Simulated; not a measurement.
**Collinear magnetic orders of Dy in R-3m, not its usual structure**

A self-consistent run ends on one state, which hangs on the start. Several orders of Dy in R-3m, not its usual structure are therefore started and their energies compared.

Calculated with an electronic-structure code; PBE with U = 6 eV on Dy f; plane-wave spin-polarised DFT, collinear, default PAW files, self-consistent single point.

This is not the structure that Dy takes at ambient pressure and room temperature (hexagonal, No. 194); it is a model or a phase of other conditions.

In doubt: a part-filled 4f shell, where there is one, can sit in one of many states, so energies may not be the lowest and differences between runs may mislead.

## Step 1: Set-up

Symmetry: R-3m, No. 166, trigonal system. The conventional cell has a = 3.587 Å, b = 3.587 Å, c = 25.543 Å, α = 90.00°, β = 90.00°, γ = 120.00°. Nearest to Dy lie 12 Dy at 3.52 to 3.59 Å. Nearest to Dy lie 12 Dy at 3.51 to 3.59 Å.

Coordinates:

```cif
data_structure
_symmetry_space_group_name_H-M 'P 1'
_symmetry_Int_Tables_number 1
_cell_length_a 8.7625
_cell_length_b 8.7625
_cell_length_c 8.7625
_cell_angle_alpha 23.619
_cell_angle_beta 23.619
_cell_angle_gamma 23.619
_cell_volume 94.86
loop_
_atom_site_label
_atom_site_type_symbol
_atom_site_fract_x
_atom_site_fract_y
_atom_site_fract_z
_atom_site_occupancy
Dy1 Dy 0.00000 0.00000 0.00000 1
Dy2 Dy 0.22203 0.22203 0.22203 1
Dy3 Dy 0.77797 0.77797 0.77797 1
```

## Step 2: Order 1, typed as ferro +++

The first start has every moment pointing the same way.

File input.yaml:

```yaml
crystal:
  lattice:
    - [1.7933365498, 1.0353833398, 8.5143063909]
    - [-1.7933365498, 1.0353833398, 8.5143063909]
    - [0.0, -2.0707666795, 8.5143063909]
  atoms:
    - { symbol: Dy, position: [0.0, 0.0, 0.0], spin: 5.0 }
    - { symbol: Dy, position: [0.22202633, 0.22202633, 0.22202633], spin: 5.0 }
    - { symbol: Dy, position: [0.77797367, 0.77797367, 0.77797367], spin: 5.0 }
magnetization:
  spin_polarized: true
kpoints:
  mp_grid: { grid: [12, 12, 12] }
hamiltonian:
  xc: pbe
  hubbard: { sites: [{ species: Dy, l: f, u_eff: 6.0 }] }
scf:
  occupations: { method: fermi_dirac, width: 0.15 }
  lower_state_search: "off"
checkpoint:
  write: ground.run
  compress: false
  write_wavefunctions: false
  write_every: 100000
```

On the command line:

```
$ dft run input.yaml --threads 2 --pin off --max-ram 5120MiB --backend cpu --events-out ev --progress --plain --runs-dir out
```

Numbers of over 12 decimals in the logs are rounded to 6 here.

The log of the run:

```text
basis.fft_grid_basis auto: the FFT boxes are laid along the combinations [[1, 0, -1], [0, 1, -1], [0, 0, 1]] of the cell's own vectors, 3.587, 3.587 and 8.763 Å long. The dense box has 24×24×60 points. Along the cell's own vectors, as sized, it would have 60×60×60, 6.25 times as many. Of the 12 symmetry operations that the crystal satisfies within crystal.symmetry.tolerance (time reversal apart; of a slab, those that [...]
Dy: projections on atomic orbitals take those of the free atom [Kr 4d10] 4f10 5s2 5p6 5d0 6s2, of charge +0.00 (hamiltonian.pseudopotentials.projection_atoms); the dataset's partial waves leave at most 3.1e-4 of an orbital's norm unspanned inside its sphere
band count auto-derived: 46, from the close of a first SCF at 45 (N_el = 60.0; filled up to band 30; 45 by the electrons, moments and atoms)
Engine: dft, aarch64-unknown-linux-gnu
Pseudopotentials: kind: paw
Pseudopotential: Dy, paw, valence charge 20, recommended cutoff 420 eV (normal), Dy.paw
Functional definition: PBE
  parameter kappa = 0.804
  parameter beta = 0.066725
  exchange = pbe_x(kappa = kappa, mu = beta*pi^2/3)
  correlation = pbe_c(beta = beta)
Crystal: 3 atoms, lattice volume = 94.856 Å³
Basis set: ecut = 420 eV, 1811 PW (Γ), FFT grids on a1−a3, a2−a3, a3
Bands: 45, of which v1, the nominal top of the filled ones, is band 30 counted from 1 (29 counted from 0)
Symmetry: 12 space group operations
Space group: R-3m (ITA 166), of the structure as read, at distance tolerance 4.6e-5 Å
Magnetic group: BNS 166.97 (UNI 1327), of the structure as read, at distance tolerance 4.6e-5 Å
k-points: 189 of 1728
Non-local potential: Dy, projectors of the file, l = 0: 3, l = 1: 2, l = 2: 2, l = 3: 3
PAW form: soft (Blöchl's): semilocal exchange-correlation on the pseudo side does not see the compensation charge
PAW one-centre angular grid: Dy, 590 points (default); XC on 64 Gauss nodes
Initial density: superposition of atomic densities (chi_scale 0.1, normalization cell)
Starting moments: Σ|m| = 15 μB on 3 of 3 sites
Initial wavefunctions: pseudopotential atomic-orbital guess
Functional: x = pbe(κ = 0.804, μ = 0.219515), c = pbe(β = 0.066725)
SCF iter   1: F=—  HF=-31803.526490 eV  |F-HF|=—  |Δ(HF+E_count)|=         —  Δρ=5.22e-1 (↑1.56e-1 ↓5.22e-1)  dr2=9.46e1  dr2_m=9.87e1  M=21.750 μB ∫|m|=21.750 μB  β_m=1.00  ethr=3.10e-3  ⟨swp⟩=5.6  Hψ=57539  notcnv=0
preconditioner: auto → Kerker (q_TF=auto, 2.528 Å⁻¹)  [metal: Δε(μ)=0.002 eV  Ē_g=11.550 eV  σ=0.150 eV  W_gap=0.00  n_scr=30 (ndim 8)  ℏωp=28.0 eV  f_vac=0.000  D(μ)=11.43/eV (n_scr^D=174)]
spin=Collinear: Kerker preconditioning applied to the charge; magnetization (m = ρ↑ − ρ↓) channel mixes plain (no charge-response kernel on spin).
SCF iter   2: F=—  HF=-31801.453955 eV  |F-HF|=—  |Δ(HF+E_count)|=    2.07e0  Δρ=6.56e-1 (↑1.16e-1 ↓6.56e-1)  dr2=2.20e2  dr2_m=1.23e2  M=6.762 μB ∫|m|=7.071 μB  β_m=0.30  ethr=3.10e-3  ⟨swp⟩=3.9  Hψ=60159  notcnv=0
SCF iter   3: F=—  HF=-31792.072434 eV  |F-HF|=—  |Δ(HF+E_count)|=    9.38e0  Δρ=2.51e-2 (↑1.46e-2 ↓2.51e-2)  dr2=2.43e-1  dr2_m=2.88e-1  M=14.998 μB ∫|m|=14.998 μB  β_m=0.30  ethr=3.10e-3  ⟨swp⟩=4.5  Hψ=59076  notcnv=0  defer=605
SCF iter   4: F=—  HF=-31798.987209 eV  |F-HF|=—  |Δ(HF+E_count)|=    6.91e0  Δρ=5.81e-2 (↑9.67e-3 ↓5.81e-2)  dr2=3.90e0  dr2_m=7.04e-1  M=15.593 μB ∫|m|=15.593 μB  β_m=0.30  ethr=4.04e-4  ⟨swp⟩=3.5  Hψ=37769  notcnv=0  defer=3
SCF iter   5: F=—  HF=-31805.518265 eV  |F-HF|=—  |Δ(HF+E_count)|=    6.53e0  Δρ=4.57e-2 (↑1.33e-2 ↓4.57e-2)  dr2=2.91e0  dr2_m=2.72e-1  M=15.839 μB ∫|m|=15.840 μB  β_m=0.30  ethr=4.04e-4  ⟨swp⟩=2.4  Hψ=34175  notcnv=0  defer=4
SCF iter   6: F=—  HF=-31809.518842 eV  |F-HF|=—  |Δ(HF+E_count)|=    4.00e0  Δρ=4.19e-2 (↑1.47e-2 ↓4.19e-2)  dr2=2.76e0  dr2_m=3.47e-1  M=15.554 μB ∫|m|=15.555 μB  β_m=0.30  ethr=4.04e-4  ⟨swp⟩=3.3  Hψ=39134  notcnv=0
SCF iter   7: F=—  HF=-31812.019831 eV  |F-HF|=—  |Δ(HF+E_count)|=    2.50e0  Δρ=6.29e-2 (↑1.45e-2 ↓6.29e-2)  dr2=6.29e0  dr2_m=6.49e-1  M=15.256 μB ∫|m|=15.258 μB  β_m=0.30  ethr=4.04e-4  ⟨swp⟩=2.5  Hψ=34583  notcnv=0
SCF iter   8: F=—  HF=-31813.627011 eV  |F-HF|=—  |Δ(HF+E_count)|=    1.61e0  Δρ=5.44e-2 (↑2.32e-2 ↓5.44e-2)  dr2=6.85e0  dr2_m=2.46e-1  M=15.241 μB ∫|m|=15.242 μB  β_m=0.30  ethr=4.04e-4  ⟨swp⟩=1.7  Hψ=25633  notcnv=0
SCF iter   9: F=—  HF=-31814.107662 eV  |F-HF|=—  |Δ(HF+E_count)|=   4.81e-1  Δρ=4.36e-2 (↑2.60e-2 ↓4.36e-2)  dr2=5.58e0  dr2_m=8.25e-2  M=15.240 μB ∫|m|=15.242 μB  β_m=0.30  ethr=4.04e-4  ⟨swp⟩=2.6  Hψ=30027  notcnv=0
Mixer restart at iter 9: flushing history
spin-set hold released at iteration 9 (site moments contracting): the magnetisation degrees of freedom join the quasi-Newton model from the next iteration; the mixer history was flushed
[...]
SCF iter  33: F=—  HF=-31813.787902 eV  |F-HF|=—  |Δ(HF+E_count)|=   4.16e-6  Δρ=1.18e-4 (↑1.97e-5 ↓1.18e-4)  dr2=1.74e-5  dr2_m=2.38e-6  M=15.280 μB ∫|m|=15.287 μB  β_m=0.79  ethr=3.12e-7  ⟨swp⟩=1.8  Hψ=18601  notcnv=0  defer=127
SCF iter  34: F=—  HF=-31813.787909 eV  |F-HF|=—  |Δ(HF+E_count)|=   6.72e-6  Δρ=7.26e-5 (↑9.52e-6 ↓7.26e-5)  dr2=5.97e-6  dr2_m=9.74e-7  M=15.281 μB ∫|m|=15.288 μB  β_m=0.78  ethr=2.90e-8  ⟨swp⟩=2.4  Hψ=26753  notcnv=0  defer=127
SCF iter  35: F=—  HF=-31813.787911 eV  |F-HF|=—  |Δ(HF+E_count)|=   1.69e-6  Δρ=7.46e-5 (↑1.12e-5 ↓7.46e-5)  dr2=7.01e-6  dr2_m=1.08e-6  M=15.281 μB ∫|m|=15.288 μB  β_m=0.65  ethr=9.96e-9  ⟨swp⟩=2.0  Hψ=22934  notcnv=0  defer=127
SCF iter  36: F=—  HF=-31813.787912 eV  |F-HF|=—  |Δ(HF+E_count)|=   1.26e-6  Δρ=4.88e-5 (↑2.08e-6 ↓4.88e-5)  dr2=2.38e-6  dr2_m=5.00e-7  M=15.281 μB ∫|m|=15.288 μB  β_m=0.82  ethr=9.96e-9  ⟨swp⟩=2.0  Hψ=27129  notcnv=0  defer=127
SCF iter  37: F=—  HF=-31813.787913 eV  |F-HF|=—  |Δ(HF+E_count)|=   1.37e-6  Δρ=1.81e-5 (↑2.00e-6 ↓1.81e-5)  dr2=2.98e-7  dr2_m=7.96e-8  M=15.281 μB ∫|m|=15.288 μB  β_m=0.85  ethr=3.97e-9  ⟨swp⟩=2.1  Hψ=28435  notcnv=0  defer=127
SCF iter  38: F=—  HF=-31813.787914 eV  |F-HF|=—  |Δ(HF+E_count)|=   5.85e-7  Δρ=1.24e-5 (↑8.41e-7 ↓1.24e-5)  dr2=1.64e-7  dr2_m=3.28e-8  M=15.281 μB ∫|m|=15.288 μB  β_m=0.93  ethr=4.96e-10  ⟨swp⟩=2.4  Hψ=28810  notcnv=0  defer=127
SCF iter  39: F=-31813.787914 eV  HF=-31813.787914 eV  |F-HF|=5.50e-9  |Δ(HF+E_count)|=   2.26e-7  Δρ=3.16e-6 (↑6.52e-7 ↓3.16e-6)  dr2=9.55e-9  dr2_m=2.68e-9  M=15.281 μB ∫|m|=15.288 μB  ethr=1.67e-10  ⟨swp⟩=8.3  Hψ=63328  notcnv=0
SCF 1, on 45 bands, converged in 39 iterations: F = -31813.787914 eV; the run's SCF on all bands comes behind
  greatest PAW one-centre occupation: 1.001 electrons in one spin orbital (limit 2), on the Dy atom at site 2 (counted from 0), in its partial waves of l = 0
The result of the SCF on 45 bands, without forces or a stress, told ahead of the SCF on all bands, whose result is the run's:
SCF converged after 39 iterations
Magnetization: 15.2809 μB (37.6405 up, 22.3595 down)
Absolute magnetization: 15.2837 μB (∫|ρ↑−ρ↓|, with the PAW one-centre terms)
Spin contamination: 0.0607 ħ² per cell (⟨S²⟩ above its minimum at these occupations)
Per-site moments (μB) at R_I (Å): [(4.246027, 1.450882), (5.284199, 1.445881), (5.284199, 1.445881)]
Free energy (F): -31813.787914 eV
Harris-Foulkes:  -31813.787914 eV  (|F-HF|=5.50e-9)
Internal energy: -31813.466033 eV  (E = F + TS)
E sigma→0 (E₀):  -31813.626973 eV
Entropy (-TS):   -0.321881 eV (-107.294 meV/atom)
Fermi energy:    12.447146 eV
--- Per-component energies (eV) ---
  E_band       = -115.710725
  E_kinetic    = 1110.444566
  E_local      = -10311.714045  (includes V_loc(G=0)·N_el)
  E_nonlocal   = 2305.650849
  E_hartree    = 4243.970860
  E_xc         = -552.509150
  E_vxc        = -635.300182  (∫ρ·V_xc dr)
  E_hubbard    = 0.760602  (on-site DFT+U / exact-exchange correction)
  E_vhub       = -81.873166  (the Hubbard potential's part of the band-sum identity)
  E_paw        = -20719.907113  (= ΣΔE_a)
  E_vpaw       = -990.855019  (= ΣTr[D̂ρ^β])
  E_aug_tail   = -0.000010  (compensation charges beyond the density's cutoff)
  E_ewald      = -7890.162592
  E_smearing   = -0.321881  (= −TS)
  E_closure    = 0.000000  (closes the sum)
  Σ components = -31813.787914   (vs F -31813.787914, Δ=0.00e0)
--- Band table (eV; the first three rows and the last of 378) ---
  k-point 0 ↑: bands = [... 26 lower, 7.1930, 8.6620, 8.7356, 8.7356, 8.7797, 9.3193, 9.4484, 9.6167, ... 11 higher]
  k-point 1 ↑: bands = [... 26 lower, 7.3619, 8.6682, 8.7305, 8.7381, 8.7683, 9.3512, 9.5613, 9.6029, ... 11 higher]
  k-point 2 ↑: bands = [... 26 lower, 7.8422, 8.6826, 8.7206, 8.7362, 8.7476, 9.3899, 9.5780, 9.6209, ... 11 higher]
  k-point 188 ↓: bands = [... 26 lower, 13.9840, 13.9840, 14.0075, 14.0075, 14.1374, 14.2231, 14.5336, 14.5336, ... 11 higher]
Bands: 46, of which v1, the nominal top of the filled ones, is band 30 counted from 1 (29 counted from 0)
Initial density: handed on by an earlier stage of this run
Starting moments: Σ|m| = 15 μB on 3 of 3 sites; this step starts from the density that it was given
iter 1 solved again at ethr=1.02e-7 eV; its pass at ethr=3.10e-3 eV (dr2=6.12e-5 eV) is discarded
SCF iter   1: F=—  HF=-31813.787914 eV  |F-HF|=—  |Δ(HF+E_count)|=         —  Δρ=3.71e-6 (↑8.14e-7 ↓3.71e-6)  dr2=1.49e-8  dr2_m=3.89e-9  M=15.281 μB ∫|m|=15.288 μB  β_m=0.30  ethr=1.02e-7  ⟨swp⟩=3.9  Hψ=119944  notcnv=0
eigensolver tolerance schedule: the retry pair's looser diagonalisation over-reported the residual by 4103.85 of it (diagonalisation noise at 0.16 of the residual, at the tolerance the schedule requests for it); recorded, not acted on — ethr = c·dr2/N_el stays at c = 1.0e-1
preconditioner: auto → Kerker (q_TF=auto, 2.528 Å⁻¹)  [metal: Δε(μ)=0.002 eV  Ē_g=13.290 eV  σ=0.150 eV  W_gap=0.00  n_scr=30 (ndim 8)  ℏωp=28.0 eV  f_vac=0.000  D(μ)=4.20/eV (n_scr^D=42)]
spin=Collinear: Kerker preconditioning applied to the charge; magnetization (m = ρ↑ − ρ↓) channel mixes plain (no charge-response kernel on spin).
SCF iter   2: F=-31813.787914 eV  HF=-31813.787914 eV  |F-HF|=7.03e-9  |Δ(HF+E_count)|=   1.34e-7  Δρ=2.76e-6 (↑1.11e-6 ↓2.76e-6)  dr2=1.11e-8  dr2_m=9.79e-10  M=15.281 μB ∫|m|=15.288 μB  ethr=2.48e-11  ⟨swp⟩=9.2  Hψ=78014  notcnv=0
SCF 2 converged in 2 iterations: F = -31813.787914 eV  dr2 = 1.11e-8
SCF converged after 41 iterations (39 of them on 45 bands)
Magnetization: 15.2810 μB (37.6405 up, 22.3595 down)
Absolute magnetization: 15.2838 μB (∫|ρ↑−ρ↓|, with the PAW one-centre terms)
Spin contamination: 0.0607 ħ² per cell (⟨S²⟩ above its minimum at these occupations)
Per-site moments (μB) at R_I (Å): [(4.246063, 1.450882), (5.284200, 1.445881), (5.284200, 1.445881)]
Free energy (F): -31813.787914 eV
Harris-Foulkes:  -31813.787914 eV  (|F-HF|=7.03e-9)
Internal energy: -31813.466018 eV  (E = F + TS)
E sigma→0 (E₀):  -31813.626966 eV
Entropy (-TS):   -0.321896 eV (-107.299 meV/atom)
Fermi energy:    12.447154 eV
--- Per-component energies (eV) ---
  E_band       = -115.710056
  E_kinetic    = 1110.445170
  E_local      = -10311.702861  (includes V_loc(G=0)·N_el)
  E_nonlocal   = 2305.647522
  E_hartree    = 4243.961621
  E_xc         = -552.509551
  E_vxc        = -635.300710  (∫ρ·V_xc dr)
  E_hubbard    = 0.760714  (on-site DFT+U / exact-exchange correction)
  E_vhub       = -81.873088  (the Hubbard potential's part of the band-sum identity)
  E_paw        = -20719.906031  (= ΣΔE_a)
  E_vpaw       = -990.854277  (= ΣTr[D̂ρ^β])
  E_aug_tail   = -0.000010  (compensation charges beyond the density's cutoff)
  E_ewald      = -7890.162592
  E_smearing   = -0.321896  (= −TS)
  E_closure    = 0.000000  (closes the sum)
  Σ components = -31813.787914   (vs F -31813.787914, Δ=0.00e0)
--- Band table (eV; the first three rows and the last of 378) ---
  k-point 0 ↑: bands = [... 26 lower, 7.1930, 8.6621, 8.7357, 8.7357, 8.7798, 9.3194, 9.4484, 9.6168, ... 12 higher]
  k-point 1 ↑: bands = [... 26 lower, 7.3619, 8.6683, 8.7306, 8.7382, 8.7684, 9.3512, 9.5613, 9.6030, ... 12 higher]
  k-point 2 ↑: bands = [... 26 lower, 7.8422, 8.6827, 8.7207, 8.7363, 8.7477, 9.3900, 9.5781, 9.6210, ... 12 higher]
  k-point 188 ↓: bands = [... 26 lower, 13.9840, 13.9840, 14.0074, 14.0074, 14.1374, 14.2231, 14.5336, 14.5336, ... 12 higher]
Occupation matrices written to <dir>
```

Elapsed: 3.8 min, on 2 threads of Arm Neoverse V2, shared host; peak memory 1.4 GiB; 7 min of CPU time.

Reading the cycles: dr2 is the Hartree energy of the density residual (eV), the measure of convergence; HF is the Harris–Foulkes estimate of the energy, which meets the free energy F at convergence.

Site moment by atom:

```
atom  site moment (μB)
 Dy1              4.25
 Dy2              5.28
 Dy3              5.28
```

The run ends ferromagnetic, with moments up to 5.28 μB.

## Step 3: Run 2 (antiferro q=(0,1/2,1/2) +−+−−+)

Wavevectors q are in fractions of the reciprocal vectors of the first cell as typed.

Now an order with opposed moments, at the same cutoff and smearing.

This order needs a doubled cell of 6 atoms.

input.yaml, the sections that differ from step 2:

```yaml
crystal:
  lattice:
    - [1.7933365498, 1.0353833398, 8.5143063909]
    - [-3.5866730996, 2.0707666796, 17.0286127818]
    - [-1.7933365498, -1.0353833397, 17.0286127818]
  atoms:
    - { symbol: Dy, position: [0.0, 0.0, 0.0], spin: 5.0 }
    - { symbol: Dy, position: [0.0, 0.5, 0.0], spin: -5.0 }
    - { symbol: Dy, position: [0.22202633, 0.0, 0.22202633], spin: 5.0 }
    - { symbol: Dy, position: [0.22202633, 0.5, 0.22202633], spin: -5.0 }
    - { symbol: Dy, position: [0.77797367, 0.0, 0.77797367], spin: -5.0 }
    - { symbol: Dy, position: [0.77797367, 0.5, 0.77797367], spin: 5.0 }
kpoints:
  mp_grid: { grid: [12, 6, 12] }
# magnetization, hamiltonian, scf, checkpoint: as in step 2
```

The log of the run:

```text
Dy: projections on atomic orbitals take those of the free atom [Kr 4d10] 4f10 5s2 5p6 5d0 6s2, of charge +0.00 (hamiltonian.pseudopotentials.projection_atoms); the dataset's partial waves leave at most 3.1e-4 of an orbital's norm unspanned inside its sphere
band count auto-derived: 92, from the close of a first SCF at 90 (N_el = 120.0; filled up to band 60; 90 by the electrons, moments and atoms)
Engine: dft, aarch64-unknown-linux-gnu
Pseudopotentials: kind: paw
Pseudopotential: Dy, paw, valence charge 20, recommended cutoff 420 eV (normal), Dy.paw
Functional definition: PBE
  parameter kappa = 0.804
  parameter beta = 0.066725
  exchange = pbe_x(kappa = kappa, mu = beta*pi^2/3)
  correlation = pbe_c(beta = beta)
Error: memory limit exceeded: the `scf loop` phase of `preliminary scf` needs 5.23 GiB against the run's memory maximum of 5.00 GiB; largest carriers: wavefunctions 2.59 GiB, hubbard atomic tables 1.46 GiB, iteration grids 0.34 GiB, unmodelled-tail allowance 0.30 GiB, non-local projections 0.17 GiB; non-local projections is the array of inner products of the pseudopotential's projectors with the orbitals, which an SC [...]
with nothing else changed it takes a maximum of at least 5.23 GiB, with nothing to spare, and 5.75 GiB leaves up to a tenth: --max-ram 5.75GiB where that set the maximum, else more of the term that did, and with no share typed, where 5.75 GiB is over 0.88 of the host's memory or its container's limit, a share of 0.88 or more that holds the maximum too (--max-ram-frac F), where one does; The budget is ten elevenths of [...]
`preliminary scf` is the first of a solve's two SCFs, on fewer bands: with scf.n_extra_bands typed, at a count that the run does not raise, a solve makes one SCF (not on a resume, whose deck is fixed)
```

Wall time 0.83 s (2 threads); peak memory 0.33 GiB.

The input was rejected at the start.

The program's message: “Error: memory limit exceeded: the `scf loop` phase of `preliminary scf` needs 5.23 GiB against the run's memory maximum of 5.00 GiB; largest carriers: wavefunctions 2.59 GiB, hubbard atomic tables 1.4 …”

The program's reason: memory limit exceeded: the `scf loop` phase of `preliminary scf` needs 5.23 GiB against the run's memory maximum of 5.00 GiB.

## Step 4: Start 3: antiferro q=(0,0,1/2) +−−++−

The cell is doubled to 6 atoms to hold this order.

input.yaml, the sections that differ from step 3:

```yaml
crystal:
  lattice:
    - [1.7933365498, 1.0353833398, 8.5143063909]
    - [-1.7933365498, 1.0353833398, 8.5143063909]
    - [0.0, -4.141533359, 17.0286127818]
  atoms:
    - { symbol: Dy, position: [0.0, 0.0, 0.0], spin: 5.0 }
    - { symbol: Dy, position: [0.0, 0.0, 0.5], spin: -5.0 }
    - { symbol: Dy, position: [0.22202633, 0.22202633, 0.111013165], spin: -5.0 }
    - { symbol: Dy, position: [0.22202633, 0.22202633, 0.611013165], spin: 5.0 }
    - { symbol: Dy, position: [0.77797367, 0.77797367, 0.388986835], spin: 5.0 }
    - { symbol: Dy, position: [0.77797367, 0.77797367, 0.888986835], spin: -5.0 }
kpoints:
  mp_grid: { grid: [12, 12, 6] }
# magnetization, hamiltonian, scf, checkpoint: as in step 3
```

The log of the run:

```text
Dy: projections on atomic orbitals take those of the free atom [Kr 4d10] 4f10 5s2 5p6 5d0 6s2, of charge +0.00 (hamiltonian.pseudopotentials.projection_atoms); the dataset's partial waves leave at most 3.1e-4 of an orbital's norm unspanned inside its sphere
band count auto-derived: 92, from the close of a first SCF at 90 (N_el = 120.0; filled up to band 60; 90 by the electrons, moments and atoms)
Engine: dft, aarch64-unknown-linux-gnu
Pseudopotentials: kind: paw
Pseudopotential: Dy, paw, valence charge 20, recommended cutoff 420 eV (normal), Dy.paw
[...]
SCF iter  12: F=—  HF=-63749.000052 eV  |F-HF|=—  |Δ(HF+E_count)|=    1.28e2  Δρ=4.36e-1 (↑4.36e-1 ↓4.36e-1)  dr2=1.57e3  dr2_m=5.84e1  M=0.000 μB ∫|m|=28.921 μB  β_m=0.30  ethr=3.10e-3  ⟨swp⟩=7.4  Hψ=76467  notcnv=0  defer=467
SCF iter  13: F=—  HF=-63691.488049 eV  |F-HF|=—  |Δ(HF+E_count)|=    5.75e1  Δρ=3.72e-1 (↑3.72e-1 ↓3.72e-1)  dr2=1.21e3  dr2_m=3.01e1  M=0.000 μB ∫|m|=29.041 μB  β_m=0.30  ethr=3.10e-3  ⟨swp⟩=5.2  Hψ=58577  notcnv=0  defer=1481
Mixer restart at iter 13: flushing history
spin-set hold released at iteration 13 (site moments contracting): the magnetisation degrees of freedom join the quasi-Newton model from the next iteration; the mixer history was flushed
```

Wall time 4.7 min (2 threads); peak memory 4.7 GiB.

Residual by cycle:

cycle, log10 residual and a bar from the least value:
```
        1        2.3 ############
        2        2.7 ####################
        3        2.4 ##############
        4        2.4 ##############
        5        2.4 ################
        6        2.4 ###############
        8        1.6 
        9        2.4 ###############
       10        3.2 ##############################
       11        2.9 #########################
       12        3.2 ##############################
       13        3.1 ############################
```

The run was cut off at its time limit.

After 13 cycles the residual stands at 1210.

(Continued in part 2 of 2.)

[Logs and program files are shortened in this print: banners, set-up blocks, solver, clock and traceback lines can be left out without a mark of their own.]

[Logs are printed without paths, hosts, clocks, repeated set-up lines and the standing remarks that a program may print on its own settings, such as how far it seeks lower states.]

[Hosts, paths, dates, database ids (printed as entryN), source tags and the programs' standing remarks are cut or masked in the printed files.]

[Where a cell is said to come from a database of computed structures, the database is the Materials Project.]
